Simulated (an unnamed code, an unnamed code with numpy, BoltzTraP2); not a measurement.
# Calculated records

```json
{"subject": "CsH: polar coupling, polarons and model mobilities", "lattice_ang": [[0.0, 3.188, 3.188], [3.188, 0.0, 3.188], [3.188, 3.188, 0.0]], "atoms": [["Cs", 0.0, 0.0, 0.0], ["H", 0.5, 0.5, 0.5]], "method": "DFT PBEsol, scalar-relativistic, plane waves, PAW", "program": "unnamed code and the unnamed code with numpy post-processing", "settings_of_one_run": "cutoff 420 eV, 8×8×8 k-mesh, fixed occupations", "cost": "3 runs, 15 s in all on 2 threads of Intel Xeon Platinum 8375C at 2.90GHz (Ice Lake), shared host (the runs of this entry)", "notes": "The database entry behind the starting cell differs from later determinations by our own check (0.1 to 0.3 % short, probably kX units). The continuum model cannot tell whether a carrier traps itself on a few atoms, as holes do in many halides and oxides. Two models stand side by side: the polaron model dresses the carrier and counts polar modes alone, while the relaxation-time model keeps the bare mass and adds acoustic and impurity scattering, so their mobilities need not agree. Hellwarth’s formula also reads low where kT is well under the phonon energy, by about 3kT/2ħω. These are closed-form models on parabolic, isotropic bands, good for trends. They leave out intervalley, optical deformation and piezoelectric scattering, so where polar coupling is weak the mobilities can be several times too high, for holes up to ten times. Semilocal functionals usually give gaps that are too small, and light masses that are too light along with them. Spin–orbit coupling is left out, which can shift and split bands of the heavier elements.", "results": {"electron_polaron": "α = 1.93, binding 162 meV, Hellwarth mobility (polar modes) 47.1 cm²/Vs at 300 K", "hole_polaron": "α = 2.41, binding 204 meV, Hellwarth mobility (polar modes) 22.2 cm²/Vs at 300 K", "electron_mobility_model_300_k_1e17_cm_minus3": "167 cm²/Vs", "electron_hydrogenic_level": "53.3 meV, effective-mass donor or acceptor, conductivity mass and static constant", "electron_bohr_radius": "12.6 Å", "hole_hydrogenic_level": "80.2 meV, effective-mass donor or acceptor, conductivity mass and static constant", "hole_bohr_radius": "8.38 Å", "froehlich_estimate_of_the_gap_shift": "-353 meV, zero-point, weak-coupling estimate", "wannier_exciton_binding": "364, 32 meV, with eps_inf and with eps_static"}}
```

[Launcher and loader lines and one remark on files are left out of these logs.]

[Logs are printed without paths, hosts, clocks, repeated set-up lines and the standing remarks that a program may print on its own settings, such as how far it seeks lower states.]

[Hosts, paths, dates, database ids (printed as entryN), source tags and the programs' standing remarks are cut or masked in the printed files.]
